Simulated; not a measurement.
# How Bi2Pd (Urvantsevite, I4/mmm) expands on warming, part 2 of 3

Wanted: α(T), C_P(T) and B(T) of Bi2Pd (Urvantsevite) in the quasi-harmonic approximation.

DFT PBEsol, scalar-relativistic, plane waves, PAW; PAW set soft_1 (the session's first sound run).

So far. Step 2 (Probe on a coarse mesh): The start is under -1.1 GPa at this level and looks like a metal on this mesh. Step 4 (Relaxing to small residual forces and stress): The residual pressure is 6.5e-4 GPa, small enough for phonons.

### Step 5. The quasi-harmonic study

Thermal expansion follows from how the free energy of the vibrations (and of the electrons in a metal) changes with strain, so the program makes strained cells, their phonons and a fit in one run.

Contents of input.yaml:

```yaml
crystal:
  lattice:
    - [-1.6812369004, 1.6812369004, 6.3961381352]
    - [1.6812369004, -1.6812369004, 6.3961381352]
    - [1.6812369004, 1.6812369004, -6.3961381352]
  atoms:
    - { symbol: Bi, position: [0.3631567087, 0.3631567087, 0.0] }
    - { symbol: Bi, position: [0.6368432913, 0.6368432913, 0.0] }
    - { symbol: Pd, position: [0.0, 0.0, 0.0] }
kpoints:
  mp_grid: { grid: [20, 20, 20] }
hamiltonian:
  xc: pbesol
  pseudopotentials: { kind: paw, paw: { folder: soft_1 }, xc_functional: pbe }
scf:
  occupations: { method: methfessel_paxton, width: 0.2 }
  lower_state_search: "off"
output:
  eigenvalues: true
phonons:
  method: dfpt
  qmesh: [4, 4, 4]
  temperatures: { t_max: 750.0, t_step: 50 }
  thermal_expansion: {}
```

The run is started by

```console
> dft run input.yaml --threads 18 --pin off --max-ram 92160MiB --backend cuda --events-out ev --progress --plain --runs-dir out --max-vram 78GiB
```

Numbers of over 12 decimals in the logs are rounded to 6 here.

The log of the run:

```text
Warning: phonons: the dynamical matrix that this run interpolates holds no multipole term above the dipole-dipole one, and a site of this crystal is no centre of inversion, so its interpolated transverse optical and acoustic branches and sound speeds can stay off near Gamma, and the density of states and the thermodynamics with them. What a run solves at a wave vector of phonons.qpoints, Gamma apart, where the deck admits one, is free of this, and under fd what a larger phonons.supercell samples
[...]
Crystal: 3 atoms, lattice volume = 72.316 Å³
Basis set: ecut = 487.2 eV, 1739 PW (Γ), exchange–correlation on 100×100×100 points (8 copies of the dense FFT grid, shifted against one another)
Bands: 29, of which v1, the nominal top of the filled ones, is band 24 counted from 1 (23 counted from 0)
Symmetry: 16 space group operations
[...]
k-points: 641 of 8000
[...]
SCF iter   1: F=—  HF=-31400.691447 eV  |F-HF|=—  |Δ(HF+E_count)|=         —  Δρ=1.79e-1  dr2=4.42e1  ethr=3.10e-3  ⟨swp⟩=5.8  Hψ=73268  notcnv=0
[...]
SCF iter   2: F=—  HF=-31397.724767 eV  |F-HF|=—  |Δ(HF+E_count)|=    2.97e0  S|Δr|=    0.00e0  Δρ=8.71e-2  dr2=1.20e1  ethr=3.10e-3  ⟨swp⟩=2.2  Hψ=41775  notcnv=0
[...]
SCF iter  12: F=-31396.345867 eV  HF=-31396.345867 eV  |F-HF|=7.28e-12  |Δ(HF+E_count)|=  1.82e-11  S|Δr|=    0.00e0  Δρ=1.32e-7  dr2=1.21e-11  ethr=1.00e-12  ⟨swp⟩=6.5  Hψ=93340  notcnv=0
SCF 1 converged in 12 iterations: F = -31396.345867 eV  dr2 = 1.21e-11
[...]
relax step   1: F+E_penalty+E_count = -31396.34586675 eV  Δ(F+E_penalty+E_count) = +0.000e0 eV  max|allowed force component| = 3.063e-4 eV/Å  Δτ_max = 0.0000 Å  (12 SCF iters, accepted)
[...]
SCF iter   1: F=—  HF=-31396.345871 eV  |F-HF|=—  |Δ(HF+E_count)|=         —  Δρ=3.31e-6  dr2=4.83e-9  ethr=2.64e-10  ⟨swp⟩=3.0  Hψ=81175  notcnv=0
[...]
SCF 2 converged in 5 iterations: F = -31396.345867 eV  dr2 = 4.35e-12
relax step   2: F+E_penalty+E_count = -31396.34586675 eV  Δ(F+E_penalty+E_count) = +7.112e-9 eV  max|allowed force component| = 3.808e-4 eV/Å  Δτ_max = 0.0001 Å  (5 SCF iters, rejected (line search))
[...]
thermal expansion: phonons of cell 12
thermal expansion, phonons of cell 12: device memory: the entry about to start is reckoned to put 27.1 GiB on a device that reports 182.4 GiB free (of which the cap on the GPU budget leaves the run 78.0 GiB)
thermal expansion: phonons of cell 13
[...]
── thermal expansion: 1 new cells, 19 in all ──
thermal expansion: relaxation of cell 19
thermal expansion, relaxation of cell 19: device memory: the entry about to start is reckoned to put 22.7 GiB on a device that reports 182.4 GiB free (of which the cap on the GPU budget leaves the run 78.0 GiB)
thermal expansion: electrons of cell 19
thermal expansion, electrons of cell 19: device memory: the entry about to start is reckoned to put 26.6 GiB on a device that reports 182.4 GiB free (of which the cap on the GPU budget leaves the run 78.0 GiB)
thermal expansion: phonons of cell 19
[...]
--- Relaxed structure (3 steps of the walk, 2 accepted, 0 SCFs on fresh bases) ---
  F+E_penalty+E_count = -31396.34586677 eV   max|allowed force component| = 2.758e-8 eV/Å
  atoms:
    - { symbol: Bi, position: [0.363160, 0.363160, 0] }
    - { symbol: Bi, position: [0.636840, 0.636840, 0] }
    - { symbol: Pd, position: [0, 0, 0] }
--- Thermal expansion: 19 cells in 4 rounds, 0 GPa ---
  no lower state was looked for at cell 6: scf.lower_state_search: off
  without vibrations: a 6.82420, b 6.82420, c 6.82420 Å, V 72.3127 Å³, B 63.85 GPa
  at 0 K: a 6.82904, b 6.82904, c 6.82904 Å, V 72.5008 Å³, B 63.59 GPa
  zero-point expansion: a +0.071, b +0.071, c +0.071, V +0.260 %
      T/K        a/Å        b/Å        c/Å       V/Å³ | expansion of a, b, c, V (1e-6/K)   | that of V in the mean from 25 °C | C_P, C_V (J/mol K of the cell) | B_T, B_S (GPa)
     0.00    6.82904    6.82904    6.82904    72.5008 |    0.00    0.00    0.00    0.00 |   46.41 |     0.000     0.000 |    63.59    63.59
   100.00    6.83476    6.83476    6.83476    72.7380 |   12.46   12.46   12.46   49.79 |   53.55 |    68.916    68.238 |    62.47    63.09
   200.00    6.84334    6.84334    6.84334    73.1210 |   12.35   12.35   12.35   54.21 |   55.03 |    75.378    73.799 |    61.02    62.33
   298.15    6.85138    6.85138    6.85138    73.5181 |   11.52   11.52   11.52   56.05 |       - |    77.697    75.227 |    59.56    61.52
   350.00    6.85538    6.85538    6.85538    73.7336 |   11.03   11.03   11.03   56.88 |   56.55 |    78.640    75.685 |    58.78    61.07
   450.00    6.86262    6.86262    6.86262    74.1601 |   10.07   10.07   10.07   58.47 |   57.51 |    80.311    76.380 |    57.22    60.17
   550.00    6.86921    6.86921    6.86921    74.6011 |    9.13    9.13    9.13   60.14 |   58.49 |    81.943    76.973 |    55.62    59.21
   650.00    6.87517    6.87517    6.87517    75.0578 |    8.22    8.22    8.22   61.96 |   59.52 |    83.620    77.534 |    53.96    58.19
   750.00    6.88052    6.88052    6.88052    75.5317 |    7.34    7.34    7.34   63.96 |   60.62 |    85.388    78.096 |    52.24    57.12
      T/K   α, β, γ (°)                       their rates (1e-6 °/K)
   100.00  151.45782  151.45782   40.80561     -194.1    -194.1     283.8
   200.00  151.43455  151.43455   40.83963     -268.8    -268.8     393.1
   298.15  151.40481  151.40481   40.88312     -337.3    -337.3     493.2
   350.00  151.38638  151.38638   40.91008     -373.6    -373.6     546.4
   450.00  151.34549  151.34549   40.96988     -444.3    -444.3     649.9
   550.00  151.29748  151.29748   41.04011     -516.1    -516.1     755.0
   650.00  151.24223  151.24223   41.12095     -589.3    -589.3     862.1
   750.00  151.17956  151.17956   41.21265     -664.5    -664.5     972.4
  stiffness (GPa) against the strains that keep the symmetry, 3 along the crystal's axis
    without vibrations: C11 + C12 168.54, C13 48.70, C33 75.09
  the static fit leaves 0.003 meV an atom of the energies and, of the stresses, 0.003 GPa of each cell's largest along a strain (root mean squares over the cells), whose Pulay part it has at -0.009 GPa
  vibrations' free energy: its fit leaves 0.0063 meV an atom at the most
  the electrons' free energy at temperature is in it; its fit leaves 0.0018 meV an atom at the most
  free energies summed between the sampled wave vectors
  estimated error of the fitted expansion in any direction: up to 12.135e-6/K, at 750 K (an estimate, not a bound: it was exceeded on models of known expansion)
  by sums over the sampled wave vectors an expansion of the volume parts by up to 2.56e-6/K
  by a static energy of one degree less an expansion of the volume parts by up to 0.13e-6/K
  the FFT grids of the static calculations differ: 50 × 50 × 50, 54 × 54 × 54
```

The job ended after 26 min (1 × NVIDIA GB200 with 18 threads of Arm Neoverse V2, shared host; peak memory 12 GiB).

This step gave:

* pressure: -0.001296 GPa
* volume expansion coefficient at 298 K: 56.05 1e-6/K
* C_P at 298 K: 25.90 J/mol-atom/K
* entropy at 298 K: 54.44 J/mol-atom/K
* isothermal bulk modulus at 298 K: 59.56 GPa
* Grüneisen parameter at 298 K: 1.965
* volume at 298 K: 24.51 Å³/atom
* principal linear expansion coefficients at 298 K: 9.914, 23.07, 23.07 1e-6/K

Strained cells of the study; zero-point energy where phonons were solved; the pressures are stresses at a fixed cutoff and can carry an offset from the finite basis. Expansion cells, by row:

```tsv
cell	|a| (Å)	|b| (Å)	|c| (Å)	V (Å³/atom)	E - E_lowest (meV/atom)	pressure, compression positive (GPa)	gap (eV)	zero-point energy (meV/atom)
1	6.824	6.824	6.824	24.11	0	-0.01	-	-
2	6.878	6.878	6.878	24.69	2.794	-1.494	-	-
3	6.77	6.77	6.77	23.54	3.005	1.734	-	-
4	6.879	6.879	6.879	24.11	0.435	0.143	-	-
5	6.769	6.769	6.769	24.11	0.454	-0.151	-	-
6	6.827	6.827	6.827	24.12	0.001	-0.04	-	13.52
7	6.861	6.861	6.861	24.48	1.177	-0.995	-	13.13
8	6.854	6.854	6.854	24.12	0.118	0.036	-	13.55
9	6.895	6.895	6.895	24.89	4.958	-1.943	-	12.72
10	6.929	6.929	6.929	25.28	10.75	-2.729	-	12.36
11	6.964	6.964	6.964	25.68	18.48	-3.411	-	12.03
12	6.866	6.866	6.866	24.88	5.301	-1.992	-	12.68
13	6.993	6.993	6.993	25.7	18.03	-3.347	-	12.07
14	6.759	6.759	6.759	23.41	4.611	2.179	-	-
15	6.793	6.793	6.793	23.76	1.093	1.018	-	-
16	7.017	7.017	7.017	26.31	33.5	-4.268	-	-
17	6.953	6.953	6.953	24.91	4.854	-1.833	-	-
18	6.838	6.838	6.838	24.87	5.845	-2.037	-	-
19	6.883	6.883	6.883	25.23	10.93	-2.742	-	12.33
```

Quasi-harmonic; a, b, c are the run's own cell vectors. Expansion, by row:

```tsv
T (K)	a (Å)	b (Å)	c (Å)	alpha (deg)	beta (deg)	gamma (deg)	cell volume (Å³/cell)	alpha_a (1e-6/K)	alpha_b (1e-6/K)	alpha_c (1e-6/K)	alpha_V (1e-6/K)	C_P (J/mol-atom/K)	C_V (J/mol-atom/K)	S (J/mol-atom/K)	B_T (GPa)	B_S (GPa)	Grueneisen	extrapolation	fit error (1e-6/K)
0	6.829	6.829	6.829	151.5	151.5	40.79	72.5	0	0	0	0	0	0	0	63.59	63.59	-	0	0
50	6.831	6.831	6.831	151.5	151.5	40.79	72.57	10.16	10.16	10.16	39.11	17.54	17.47	13.16	63.17	63.43	2.06	0	1.45
100	6.835	6.835	6.835	151.5	151.5	40.81	72.74	12.46	12.46	12.46	49.79	22.97	22.75	27.47	62.47	63.09	1.996	0	1.64
150	6.839	6.839	6.839	151.4	151.4	40.82	72.93	12.62	12.62	12.62	52.75	24.44	24.07	37.11	61.75	62.72	1.981	0	1.88
200	6.843	6.843	6.843	151.4	151.4	40.84	73.12	12.35	12.35	12.35	54.21	25.13	24.6	44.25	61.02	62.33	1.974	0	2
250	6.848	6.848	6.848	151.4	151.4	40.86	73.32	11.95	11.95	11.95	55.22	25.57	24.89	49.9	60.28	61.92	1.969	0	2
298.1	6.851	6.851	6.851	151.4	151.4	40.88	73.52	11.52	11.52	11.52	56.05	25.9	25.08	54.44	59.56	61.52	1.965	0	1.89
300	6.852	6.852	6.852	151.4	151.4	40.88	73.53	11.5	11.5	11.5	56.08	25.91	25.08	54.6	59.54	61.5	1.965	0	1.88
350	6.855	6.855	6.855	151.4	151.4	40.91	73.73	11.03	11.03	11.03	56.88	26.21	25.23	58.61	58.78	61.07	1.961	0	1.66
400	6.859	6.859	6.859	151.4	151.4	40.94	73.95	10.55	10.55	10.55	57.67	26.5	25.35	62.13	58	60.63	1.959	0	1.62
450	6.863	6.863	6.863	151.3	151.3	40.97	74.16	10.07	10.07	10.07	58.47	26.77	25.46	65.27	57.22	60.17	1.956	0	2
500	6.866	6.866	6.866	151.3	151.3	41	74.38	9.6	9.6	9.6	59.29	27.04	25.56	68.1	56.43	59.69	1.954	0	2.81
550	6.869	6.869	6.869	151.3	151.3	41.04	74.6	9.13	9.13	9.13	60.14	27.31	25.66	70.69	55.62	59.21	1.952	0	3.86
600	6.872	6.872	6.872	151.3	151.3	41.08	74.83	8.67	8.67	8.67	61.03	27.59	25.75	73.08	54.79	58.71	1.95	0	5.21
650	6.875	6.875	6.875	151.2	151.2	41.12	75.06	8.22	8.22	8.22	61.96	27.87	25.84	75.3	53.96	58.19	1.949	0	6.96
700	6.878	6.878	6.878	151.2	151.2	41.16	75.29	7.78	7.78	7.78	62.93	28.16	25.94	77.38	53.11	57.66	1.948	0	9.24
750	6.881	6.881	6.881	151.2	151.2	41.21	75.53	7.34	7.34	7.34	63.96	28.46	26.03	79.33	52.24	57.12	1.946	0	12.14
```

Table of expansion coefficient by temperature; values in 1e-6/K:

```tsv
temperature (K)	volume	principal 1	principal 2
0	0	0	0
50	39.1	9.52	14.8
100	49.8	11.5	19.1
150	52.8	11.5	20.6
200	54.2	11.1	21.6
250	55.2	10.5	22.4
298	56.0	9.91	23.1
300	56.1	9.89	23.1
350	56.9	9.25	23.8
400	57.7	8.6	24.5
450	58.5	7.95	25.3
500	59.3	7.31	26.0
550	60.1	6.67	26.7
600	61.0	6.03	27.5
650	62.0	5.4	28.3
700	62.9	4.77	29.1
750	64.0	4.15	29.9
```

At 298 K the volume expansion is 56.0 × 10⁻⁶/K and B_T is 59.6 GPa. The program raised the cutoff to 487.2 eV by itself: with no cutoff typed, the study takes about 1.16 times the default for its relaxations and scales it with the volume for the phonons.

### Step 6. Relaxing at another setting

The functional, the potentials or the cutoff change, so the crystal is relaxed again at the new setting.

This step: DFT PBE+D3(BJ), scalar-relativistic, plane waves, PAW; PAW set soft_1.

input.yaml, the sections that differ from step 5:

```yaml
hamiltonian:
  xc: pbe
  dispersion: d3bj
  pseudopotentials: { kind: paw, paw: { folder: soft_1 } }
output:
  forces: true
  stress: true
  eigenvalues: true
relax:
  adjacent_minimum: "off"
  f_tol: 0.001
  max_steps: 60
  cell: { stress_tol: 0.01 }
# crystal, kpoints, scf: as in step 5
# phonons: removed
```

The log of the run:

```text
[...]
Crystal: 3 atoms, lattice volume = 72.316 Å³
Basis set: ecut = 420 eV, 1417 PW (Γ), FFT grids on a1+a3, a2+a3, a3, exchange–correlation on 48×48×96 points (8 copies of the dense FFT grid, shifted against one another)
Bands: 29, of which v1, the nominal top of the filled ones, is band 24 counted from 1 (23 counted from 0)
Symmetry: 16 space group operations
[...]
k-points: 641 of 8000
[...]
SCF iter   1: F=—  HF=-31777.535185 eV  |F-HF|=—  |Δ(HF+E_count)|=         —  Δρ=1.67e-1  dr2=3.88e1  ethr=3.10e-3  ⟨swp⟩=5.6  Hψ=72249  notcnv=0
[...]
SCF iter   2: F=—  HF=-31774.909616 eV  |F-HF|=—  |Δ(HF+E_count)|=    2.63e0  S|Δr|=    0.00e0  Δρ=8.26e-2  dr2=1.09e1  ethr=3.10e-3  ⟨swp⟩=2.0  Hψ=41669  notcnv=0
[...]
SCF iter   9: F=-31773.654861 eV  HF=-31773.654861 eV  |F-HF|=2.34e-9  |Δ(HF+E_count)|=   1.99e-7  S|Δr|=    0.00e0  Δρ=8.83e-6  dr2=4.39e-8  ethr=2.08e-10  ⟨swp⟩=4.7  Hψ=108322  notcnv=0
SCF 1 converged in 9 iterations: F = -31773.654861 eV  dr2 = 4.39e-8
[...]
relax step   1: F+E_penalty+E_count = -31773.65486143 eV  Δ(F+E_penalty+E_count) = +0.000e0 eV  max|allowed force component| = 2.225e-1 eV/Å  Δτ_max = 0.0000 Å  P = +0.640 GPa  Ω = 72.316 Å³  (9 SCF iters, dr2 threshold 1.00e-7 eV, accepted)
[...]
Crystal: 3 atoms, lattice volume = 71.406 Å³
Basis set: ecut = 420 eV, 1401 PW (Γ), FFT grids on a1+a3, a2+a3, a3, exchange–correlation on 48×48×96 points (8 copies of the dense FFT grid, shifted against one another)
[...]
SCF iter   1: F=—  HF=-31773.644044 eV  |F-HF|=—  |Δ(HF+E_count)|=         —  Δρ=2.61e-3  dr2=5.14e-3  ethr=1.16e-5  ⟨swp⟩=1.7  Hψ=97501  notcnv=0
[...]
SCF 2 converged in 7 iterations: F = -31773.643365 eV  dr2 = 3.28e-8
[...]
SCF 3 converged in 11 iterations: F = -31773.661860 eV  dr2 = 5.02e-13
[...]
SCF 4 converged in 5 iterations: F = -31773.662012 eV  dr2 = 8.70e-8
[...]
SCF 5 converged in 5 iterations: F = -31773.662046 eV  dr2 = 2.58e-9
[...]
SCF 6 converged in 5 iterations: F = -31773.662046 eV  dr2 = 1.20e-10
[...]
SCF iter   6: F=—  HF=-31773.662014 eV  |F-HF|=—  |Δ(HF+E_count)|=  1.09e-11  S|Δr|=    0.00e0  Δρ=2.67e-8  dr2=1.25e-12  ethr=1.00e-12  ⟨swp⟩=1.0  Hψ=18589  notcnv=0
SCF iter   7: F=-31773.662014 eV  HF=-31773.662014 eV  |F-HF|=3.64e-12  |Δ(HF+E_count)|=  3.64e-12  S|Δr|=    0.00e0  Δρ=4.74e-9  dr2=5.32e-14  ethr=1.00e-12  ⟨swp⟩=4.2  Hψ=66447  notcnv=0
SCF 7 converged in 7 iterations: F = -31773.662014 eV  dr2 = 5.32e-14
relax step   7: F+E_penalty+E_count = -31773.66201353 eV  Δ(F+E_penalty+E_count) = +3.268e-5 eV  max|allowed force component| = 3.029e-6 eV/Å  Δτ_max = 0.0000 Å  P = -0.000 GPa  Ω = 72.125 Å³  stress off target by 1.79e-4 GPa  SCF on the basis re-selected at this cell (its energy is not comparable with the rows above)  (7 SCF iters)
[...]
SCF converged after 7 iterations
[...]
Free energy (F): -31773.662014 eV
[...]
Internal energy: -31773.661379 eV  (E = F + TS)
E sigma→0 (E₀):  -31773.661855 eV
Entropy (-TS):   -0.000634 eV (-0.211 meV/atom)
Fermi energy:    14.738673 eV
[...]
--- Stress (GPa, compression-positive) ---
       -0.000179       0.000000      -0.000000
        0.000000      -0.000179       0.000000
       -0.000000       0.000000       0.000096
  P = ⅓ Tr σ = -0.0001 GPa (-0.001 kbar)
--- Band table (eV; the first three rows and the last of 641) ---
  k-point 0: bands = [... 20 lower, 11.9607, 12.1699, 16.7209, 17.2389, 17.2389, 17.6916, 17.6916, 19.4817, ... 1 higher]
  k-point 1: bands = [... 20 lower, 11.9628, 12.1256, 16.2187, 16.6944, 17.0338, 17.3447, 17.8899, 20.1271, ... 1 higher]
  k-point 2: bands = [... 20 lower, 11.9673, 11.9898, 15.3078, 15.8075, 16.5088, 16.6193, 18.1422, 21.2441, ... 1 higher]
  k-point 640: bands = [... 20 lower, 12.0168, 12.1700, 13.1850, 16.1048, 16.1048, 19.5097, 19.5097, 20.6665, ... 1 higher]
--- Relaxed structure (6 steps of the walk, 5 accepted, 1 SCFs on fresh bases) ---
[...]
cell:  # Å, volume = 72.1245 Å³
    - [-1.685870, 1.685870, 6.344168]
    - [1.685870, -1.685870, 6.344168]
    - [1.685870, 1.685870, -6.344168]
  atoms:
    - { symbol: Bi, position: [0.360615, 0.360615, 0] }
    - { symbol: Bi, position: [0.639385, 0.639385, 0] }
    - { symbol: Pd, position: [0, 0, 0] }
```

The job ended after 17 s (1 × NVIDIA GB200 with 18 threads; peak memory 1.3 GiB; 2.2 min of CPU time).

Step by step:

```tsv
step	energy less that of the first step (eV)	largest force component (eV/Å)	pressure (GPa)	volume (Å³)
1	0.0000	0.2225	0.64	72.32
2	0.0115	0.3738	-0.22	71.41
3	-0.0070	0.0003	-0.11	72.27
4	-0.0072	0.0042	0.00	72.13
5	-0.0072	0.0015	0.01	72.11
6	-0.0072	0.0000	0.00	72.12
7*	-0.0072	0.0000	0.00	72.12
```

Relaxation steps marked * repeat the geometry before them on a plane-wave basis chosen anew for their cell, so energy and pressure can jump there. Relaxation step 2 was tried and not accepted.

The run keeps the 16 symmetry operations that it works with, so distortions that break them were not tested.

```tsv
conventional cell, symmetrised	before	after	change
a (Å)	3.362	3.372	+0.3 %
b (Å)	3.362	3.372	+0.3 %
c (Å)	12.792	12.688	-0.8 %
volume (Å³/atom)	24.11	24.04	-0.3 %
```

The atoms that moved most (Å, as changes of fractional coordinates times the final cell):

```tsv
atom	dx	dy	dz	length
Bi2	0.000	0.000	0.032	0.032
Bi1	0.000	0.000	-0.032	0.032
```

The relaxed structure:

```
Bi Pd
1.0
    -1.68587    1.68587    6.34417
     1.68587   -1.68587    6.34417
     1.68587    1.68587   -6.34417
Bi Pd
2 1
Cartesian
  0.0000 0.0000 4.5756
  0.0000 0.0000 8.1127
  0.0000 0.0000 0.0000
```

Numbers from this step:

```yaml
pressure: -8.73e-5 GPa
volume_per_atom: 24.04 Å³/atom
```

The residual pressure is -8.7e-5 GPa, small enough for phonons.

[end of part 2 of 3]

[Logs are printed without paths, hosts, clocks, repeated set-up lines and the standing remarks that a program may print on its own settings, such as how far it seeks lower states.]

[Hosts, paths, dates, database ids (printed as entryN), source tags and the programs' standing remarks are cut or masked in the printed files.]

[A step with changed settings may run another functional than the one named; its input shows which.]
